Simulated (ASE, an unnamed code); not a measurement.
# Convergence of a linear-scaling basis for AlH18C6N2Cl3 (Pnma) (120 atoms), part 3 of 3

Wanted: errors and times of a linear-scaling basis for AlH18C6N2Cl3 (Pnma) (120 atoms). A setting counts as converged where the r.m.s. difference of forces stays under 1 % of the r.m.s. force.

unnamed code; Kohn-Sham DFT, PBE+D4, PAW (set soft_2), plane waves.

The cell: 4 Al, 72 H, 24 C, 8 N and 12 Cl. The Brillouin zone is sampled at Γ only, in a cell whose shortest periodic width is 10 Å.

So far. Step 12 (Support functions medium, radius 5.13 Å): Forces differ from the reference by 0.41 meV/Å r.m.s., 0.055 % of their size, well within a tolerance of 1 %; the energy by -0.28 meV/atom. It took 15 times the reference's time (shared host, so rough).

**15. The ladder side by side**

Each row is set against the run with plane waves at 750 eV (Kohn-Sham DFT, PBE+D4, PAW (set soft_2), plane waves; r.m.s. force component 0.756 eV/Å). Energies are set beside the reference only for runs with its functional, potentials and electron count. Times are for 4 threads of Arm Neoverse V2, shared host.

| run | Δ force, r.m.s. (meV/Å) | share of r.m.s. force (%) | Δ energy (meV/atom) | Δ gap (eV) | cycles | time | host memory (GiB) |
| --- | --- | --- | --- | --- | --- | --- | --- |
| reference | - | - | - | - | 9 | 15 s | 2.7 |
| support functions medium | 0.733 | 0.0971 | -0.279 | 0 | 11 | 48 s | 2.4 |
| support functions low | 0.733 | 0.0971 | -0.279 | 0 | 11 | 47 s | 2.4 |
| support functions high | 0.342 | 0.0453 | -0.304 | 0 | 15 | 2.7 min | 5.0 |
| support functions medium, radius 3.32 Å | 0.905 | 0.120 | -0.279 | 0 | 11 | 45 s | 2.3 |
| support functions medium, radius 3.59 Å | 0.497 | 0.0657 | -0.279 | -1.0e-4 | 13 | 60 s | 2.6 |
| support functions medium, radius 3.83 Å | 0.44 | 0.0582 | -0.279 | -1.0e-4 | 13 | 71 s | 3.0 |
| support functions medium, radius 4.11 Å | 0.47 | 0.0622 | -0.279 | -1.0e-4 | 12 | 82 s | 3.3 |
| support functions medium, radius 4.62 Å | 0.456 | 0.0604 | -0.279 | -2.0e-4 | 12 | 2 min | 4.2 |
| support functions medium, radius 5.13 Å | 0.413 | 0.0547 | -0.279 | 0 | 14 | 3.6 min | 5.3 |

**16. The first run in detail**

The first run, on the default basis, asked for the full analyses, so its electronic structure is set out here.

Length of the force by element:

| element | coordination | atoms | mean length of the force (eV/Å) | spread | least | most |
| --- | --- | --- | --- | --- | --- | --- |
| Al | all | 4 | 0.564 | 0.396 | 0.166 | 1.21 |
| C | all | 24 | 2.04 | 0.765 | 0.546 | 3.32 |
| Cl | all | 12 | 0.276 | 0.267 | 0.0614 | 1.04 |
| H | all | 72 | 0.876 | 0.475 | 0.0812 | 2.09 |
| N | all | 8 | 1.41 | 0.443 | 0.667 | 2.13 |

Löwdin charges by element (they lack the spilled electrons, 0.027 e an atom on average):

| element | coordination | atoms | mean charge (e) | spread | least | most |
| --- | --- | --- | --- | --- | --- | --- |
| Al | all | 4 | 0.909 | 0.0018 | 0.907 | 0.912 |
| C | all | 24 | -0.357 | 0.009 | -0.374 | -0.340 |
| Cl | all | 12 | -0.397 | 0.0082 | -0.414 | -0.378 |
| H | all | 72 | 0.194 | 0.0139 | 0.142 | 0.214 |
| N | all | 8 | -0.127 | 0.0034 | -0.130 | -0.120 |

Density of states as counts of states in windows of 1 eV (from the Fermi level), total and the larger projections:

| from (eV) | to (eV) | total | C p | H s | Cl p | N p | C s |
| --- | --- | --- | --- | --- | --- | --- | --- |
| -14 | -13 | 13.9 | 0.3 | 4.1 | 0.0 | 2.3 | 6.7 |
| -13 | -12 | 0.0 | 0.0 | 0.0 | 0.0 | 0.0 | 0.0 |
| -12 | -11 | 16.0 | 3.4 | 5.4 | 0.0 | 0.4 | 3.9 |
| -11 | -9 | 0.0 | 0.0 | 0.0 | 0.0 | 0.0 | 0.0 |
| -9 | -8 | 43.6 | 20.7 | 9.0 | 1.1 | 9.8 | 0.9 |
| -8 | -7 | 4.4 | 2.2 | 1.0 | 0.0 | 1.0 | 0.1 |
| -7 | -6 | 39.5 | 19.4 | 10.9 | 5.1 | 1.6 | 0.1 |
| -6 | -5 | 45.9 | 22.9 | 15.0 | 3.2 | 3.9 | 0.2 |
| -5 | -4 | 26.4 | 3.8 | 2.8 | 14.8 | 2.2 | 0.1 |
| -4 | -3 | 53.2 | 3.3 | 2.3 | 41.1 | 4.8 | 0.1 |
| -3 | -2 | 3.0 | 0.3 | 0.4 | 1.0 | 1.2 | 0.0 |
| -2 | 2 | 0.0 | 0.0 | 0.0 | 0.0 | 0.0 | 0.0 |
| 2 | 3 | 0.7 | 0.0 | 0.2 | 0.0 | 0.0 | 0.2 |
| 3 | 4 | 13.6 | 1.4 | 2.9 | 0.8 | 0.3 | 1.4 |
| 4 | 5 | 32.8 | 4.8 | 6.8 | 1.2 | 1.0 | 2.5 |

The curve was stored every 0.10 eV, coarse against its broadening of 0.08 eV, so these counts are rough.

Between -21 and -14 eV lie 58 more states.

The levels nearest the highest filled one (over half full), pooled over k-points and spins:

| level less the highest filled one (eV) | occupation |
| --- | --- |
| -0.231 | 2 |
| -0.175 | 2 |
| -0.109 | 2 |
| -0.0862 | 2 |
| -0.0338 | 2 |
| 0 | 2 |
| 5.99 | 0 |
| 6.44 | 0 |
| 6.46 | 0 |
| 6.59 | 0 |
| 6.81 | 0 |
| 6.92 | 0 |

Electrostatic potential energy in the ac plane at fractional y = 0.247, with atoms of Al and H and C and N and Cl within 0.2 Å of it. With pseudopotentials it is smooth inside the atoms' cores, unlike the true potential.

Values in eV, 13 rows by 16 columns, each cell a mean:
```
-15 -19  -9  -9  -5 -17 -26 -27 -47 -21  -1   5   6   6   6   3
-39 -42  -8   4   3 -19 -27  -3   1  -8  -2   5   6   6   6  -3
  2   2   5   6   5   4   3   4   5   6   6   6   6   6   6   5
  5   6   6   6   6   6   6   6   5   5   6   6   5   5   5   5
  4   1   3   6   6   6   6   0 -25 -29  -4   5   4  -7 -12   2
-30 -25  -4   5   6   6   6   0 -28 -34 -10  -2   0 -27 -41 -20
-28  -5   5   6   6   6   5   5   4  -1 -13  -9 -13   0   2 -11
  5   5   6   6   6   5   3  -5 -25 -11  -7 -10  -7   2   5   5
  0   4   5   5   5   5   3  -7 -33 -20   1   4   5   6   5  -1
-25 -40 -12   4   5   5   5  -1 -23 -50 -15   4   6   6   4 -10
-25 -27  -3   4   5   6   4 -11  -9  -2   3   5   5   5   4  -1
-39 -20  -2  -5  -1   4   5   5   5   6   6   6   6   5   3  -8
  4  -1 -14  -8 -14   0   4  -1  -7   2   5   6   6   5   5   4
```
Columns run along a (9.6 Å; values clipped at the 3rd and 97th percentile), rows up along c (12.9 Å). Atoms in or near the plane, at fractional coordinates: Al at (0.21, 0.02), Al at (0.71, 0.47), H at (0.99, 0.29), H at (0.48, 0.21), H at (0.60, 0.91), H at (0.10, 0.59), C at (0.08, 0.24), C at (0.58, 0.26), C at (0.51, 0.96), C at (0.01, 0.53), N at (0.03, 0.13), N at (0.53, 0.37), N at (0.38, 0.91), N at (0.88, 0.59) and more.

Valence density in the ac plane at fractional y = 0.247, with atoms of Al and H and C and N and Cl within 0.2 Å of it. It is the smooth field of the valence electrons, not physical close to the nuclei.

Values in e/Å³, 13 rows by 16 columns, each cell a mean:
```
1.0 1.1 0.6 0.2 0.4 1.6 2.0 1.5 1.7 1.3 0.3 0.0 0.0 0.0 0.0 0.3
1.3 1.3 0.8 0.1 0.2 1.4 1.9 0.6 0.4 0.6 0.2 0.0 0.0 0.0 0.1 0.6
0.3 0.3 0.1 0.0 0.1 0.1 0.1 0.1 0.0 0.0 0.0 0.0 0.0 0.0 0.0 0.1
0.0 0.0 0.0 0.0 0.0 0.0 0.0 0.0 0.1 0.1 0.1 0.0 0.0 0.1 0.1 0.1
0.1 0.2 0.1 0.0 0.0 0.0 0.0 0.4 1.1 1.2 0.6 0.1 0.1 0.7 1.0 0.3
1.3 1.4 0.4 0.0 0.0 0.0 0.1 0.5 1.2 1.3 0.8 0.2 0.4 2.1 2.7 1.4
1.2 0.5 0.1 0.0 0.0 0.0 0.0 0.1 0.2 0.3 0.2 0.1 0.2 0.3 0.3 0.7
0.1 0.0 0.0 0.0 0.0 0.0 0.2 0.7 1.8 1.3 0.3 0.1 0.1 0.1 0.0 0.1
0.3 0.1 0.1 0.0 0.0 0.1 0.1 0.8 2.3 1.6 0.3 0.1 0.0 0.0 0.0 0.2
1.5 1.5 0.8 0.1 0.0 0.0 0.1 0.4 1.3 1.6 0.9 0.1 0.0 0.0 0.1 0.6
1.7 1.5 0.4 0.1 0.0 0.0 0.1 0.5 0.7 0.4 0.2 0.0 0.0 0.0 0.1 0.5
2.5 1.8 0.3 0.1 0.1 0.1 0.0 0.0 0.0 0.0 0.0 0.0 0.0 0.0 0.2 0.9
0.2 0.3 0.2 0.1 0.1 0.1 0.1 0.3 0.6 0.2 0.0 0.0 0.0 0.0 0.1 0.1
```
Columns run along a (9.6 Å), rows up along c (12.9 Å). Atoms in or near the plane, at fractional coordinates: Al at (0.21, 0.02), Al at (0.71, 0.47), H at (0.99, 0.29), H at (0.48, 0.21), H at (0.60, 0.91), H at (0.10, 0.59), C at (0.08, 0.24), C at (0.58, 0.26), C at (0.51, 0.96), C at (0.01, 0.53), N at (0.03, 0.13), N at (0.53, 0.37), N at (0.38, 0.91), N at (0.88, 0.59) and more.

Mean Löwdin charges: Al +0.91, C -0.36, Cl -0.40, H +0.19, N -0.13 e (they miss 1.1 % of the electrons, so they add up to more than the cell's charge). The largest share in the top eV of filled states is Cl p (76 % of the projected weight), and in the lowest eV of empty states H s (28 % of the projected weight).

**17. Local order**

Bonds and neighbours are counted at the geometry of the runs.

Density 1.34 g/cm³, 10.38 Å³ an atom.

Pair distribution functions g(r), in bins of 0.2 Å:

| r (Å) | total | H-H | H-C | H-Cl | H-N | H-Al | C-C |
| --- | --- | --- | --- | --- | --- | --- | --- |
| 1.00 | 3.01 | 0.00 | 12.55 | 0.00 | 0.00 | 0.00 | 0.00 |
| 1.20 | 1.19 | 0.00 | 4.95 | 0.00 | 0.00 | 0.00 | 0.00 |
| 1.40 | 0.35 | 0.00 | 0.00 | 0.00 | 0.00 | 0.00 | 0.00 |
| 1.60 | 0.41 | 0.07 | 0.00 | 0.00 | 0.00 | 0.00 | 0.00 |
| 1.80 | 1.55 | 4.30 | 0.00 | 0.00 | 0.00 | 0.00 | 0.00 |
| 2.00 | 0.29 | 0.00 | 0.00 | 0.00 | 3.60 | 0.00 | 0.00 |
| 2.20 | 1.15 | 0.11 | 0.00 | 0.00 | 10.20 | 0.00 | 0.00 |
| 2.40 | 0.93 | 1.79 | 0.00 | 0.00 | 0.00 | 0.00 | 7.08 |
| 2.60 | 1.27 | 0.37 | 3.79 | 1.93 | 0.00 | 0.00 | 0.00 |
| 2.80 | 0.58 | 0.69 | 0.19 | 2.40 | 0.00 | 0.00 | 0.00 |
| 3.00 | 1.01 | 1.51 | 0.06 | 1.02 | 0.00 | 0.18 | 0.00 |
| 3.20 | 1.02 | 0.80 | 0.57 | 1.27 | 0.00 | 8.00 | 0.00 |
| 3.40 | 1.09 | 0.70 | 1.98 | 1.23 | 0.00 | 0.00 | 0.00 |
| 3.60 | 1.17 | 1.98 | 1.42 | 0.75 | 0.00 | 0.52 | 0.00 |
| 3.80 | 0.79 | 0.98 | 0.10 | 1.69 | 0.00 | 0.00 | 0.46 |
| 4.00 | 0.97 | 0.40 | 1.03 | 1.69 | 0.22 | 4.25 | 2.10 |
| 4.20 | 0.82 | 0.89 | 0.38 | 2.05 | 0.97 | 0.00 | 0.80 |
| 4.40 | 0.96 | 0.77 | 1.31 | 0.66 | 1.51 | 0.72 | 0.73 |
| 4.60 | 0.57 | 0.42 | 0.19 | 0.43 | 1.98 | 0.65 | 0.88 |
| 4.80 | 1.09 | 1.48 | 0.59 | 1.48 | 0.97 | 0.88 | 0.68 |
| 5.00 | 1.03 | 0.90 | 0.82 | 0.86 | 3.08 | 0.75 | 0.27 |
| 5.20 | 0.92 | 0.88 | 1.44 | 0.83 | 0.32 | 0.95 | 0.00 |
| 5.40 | 1.09 | 1.17 | 1.02 | 0.61 | 0.85 | 1.06 | 1.87 |
| 5.60 | 1.11 | 0.78 | 1.98 | 0.61 | 1.21 | 1.31 | 0.44 |
| 5.80 | 1.04 | 0.99 | 1.24 | 1.08 | 0.33 | 0.63 | 2.35 |
| 6.00 | 0.89 | 0.91 | 0.68 | 0.46 | 0.79 | 0.90 | 3.97 |
| 6.20 | 1.33 | 1.66 | 1.44 | 1.08 | 1.73 | 0.80 | 0.32 |
| 6.40 | 1.31 | 1.20 | 1.17 | 1.89 | 1.32 | 1.64 | 1.33 |

Bonds by pair of elements; cutoffs follow the first minimum of g(r), held within bounds set by covalent radii, and pairs that aren't listed don't count as bonded:

| pair A-B | cutoff (Å) | bonds | mean length (Å) | spread (Å) | shortest (Å) | B about A | A about B |
| --- | --- | --- | --- | --- | --- | --- | --- |
| H-C | 1.34 | 72 | 1.09 | 0.029 | 1.04 | 1 | 3 |
| C-N | 1.79 | 24 | 1.50 | 0.026 | 1.46 | 1 | 3 |
| Cl-Al | 2.62 | 12 | 2.18 | 0.027 | 2.11 | 1 | 3 |
| N-Al | 2.55 | 8 | 2.16 | 0.019 | 2.14 | 1 | 2 |

How many atoms have how many bonded neighbours:

| element | mean | 1 | 4 | 5 |
| --- | --- | --- | --- | --- |
| Al | 5 | 0 | 0 | 4 |
| C | 4 | 0 | 24 | 0 |
| Cl | 1 | 12 | 0 | 0 |
| H | 1 | 72 | 0 | 0 |
| N | 4 | 0 | 8 | 0 |

Counting bonds as in the table, all Al atoms have 5, all C atoms have 4, all Cl atoms have 1 and all H atoms have 1 bonded neighbour.

Local excerpt of 13 atoms (numbers count through the whole input) about C90, which bears the longest force; x, y, z are measured from there.

| atom | x | y | z | distance (Å) | bonds | Löwdin charge (e) | Fx | Fy | Fz (eV/Å) |
| --- | --- | --- | --- | --- | --- | --- | --- | --- | --- |
| C90 | 0.00 | 0.00 | 0.00 | 0.00 | 4 | -0.35 | -0.22 | -3.19 | 0.87 |
| H46 | -0.06 | 0.84 | 0.64 | 1.06 | 1 | 0.20 | -0.14 | 0.99 | 0.71 |
| H42 | -0.84 | -0.05 | -0.69 | 1.09 | 1 | 0.19 | -0.09 | 0.33 | -0.47 |
| H52 | -0.10 | -0.97 | 0.61 | 1.15 | 1 | 0.17 | 0.06 | 1.32 | -0.40 |
| N106 | 1.31 | -0.07 | -0.65 | 1.47 | 4 | -0.13 | -0.61 | 1.17 | -1.67 |
| C100 | 1.34 | 1.17 | -1.56 | 2.36 | 4 | -0.36 | 1.36 | -1.01 | -0.33 |
| C94 | 1.33 | -1.26 | -1.58 | 2.42 | 4 | -0.36 | 2.09 | 1.80 | 0.33 |
| H68 | 0.53 | 1.17 | -2.29 | 2.62 | 1 | 0.19 | -0.26 | -0.13 | 0.10 |
| H62 | 0.54 | -1.22 | -2.29 | 2.65 | 1 | 0.20 | -1.00 | 0.07 | -0.65 |
| H54 | 1.29 | -2.11 | -0.96 | 2.65 | 1 | 0.20 | -0.01 | -1.25 | 0.51 |
| H60 | 1.35 | 2.08 | -0.98 | 2.66 | 1 | 0.19 | -0.17 | 0.31 | 0.43 |
| Al2 | 2.96 | 0.01 | 0.73 | 3.05 | 5 | 0.91 | 0.21 | -1.18 | -0.17 |
| H7 | 0.24 | -0.03 | 3.14 | 3.15 | 1 | 0.19 | 0.19 | -0.26 | -0.30 |

The column of bonds counts only the pairs H-C within 1.34 Å, C-N within 1.79 Å, Cl-Al within 2.62 Å, N-Al within 2.55 Å; other neighbours, such as metal atoms beside each other in a compound, aren't counted, and periodic images can show an atom twice.

**18. Summary of results**

| Property | Result |
| --- | --- |
| free energy per atom | -211.5949 eV/atom |
| density | 1.342 g/cm³ |
| pressure | 1.212 GPa |
| r.m.s. force component | 0.7573 eV/Å |
| gap (highest filled to lowest empty level) | 5.991 eV |
| wall time of the 11 DFT runs | 15 min |

In words: Against plane waves at 750 eV, the forces differ by 0.73 meV/Å (0.097 %) with support functions medium, and by 0.34 meV/Å in the closest run (support functions high). At 120 atoms the fastest of the runs at a preset level, support functions low, takes 3.2 times the time of plane waves, in 11 SCF cycles against 9. Differences between support functions and plane waves include what basis error the plane-wave run still has. As the radius goes from 3.32 to 5.13 Å, the force difference goes from 0.91 to 0.41 meV/Å (not steadily; the least is 0.41 at 5.13 Å), and the time from 45 s to 3.6 min.

Between filled and empty levels lie 5.99 eV at Γ alone; the mesh holds the band edges only if they fold onto it, so the gap at this level can be narrower or closed, while semilocal functionals tend to narrow gaps against experiment. Counting bonds as in the table, all Al atoms have 5, all C atoms have 4, all Cl atoms have 1 and all H atoms have 1 bonded neighbour.

Caveats: The geometry starts from published positions, was displaced at random and isn't relaxed at this level: its force components are 0.76 eV/Å r.m.s.

[Logs are printed without paths, hosts, clocks, repeated set-up lines and the standing remarks that a program may print on its own settings, such as how far it seeks lower states.]

[Hosts, paths, dates, database ids (printed as entryN), source tags and the programs' standing remarks are cut or masked in the printed files.]
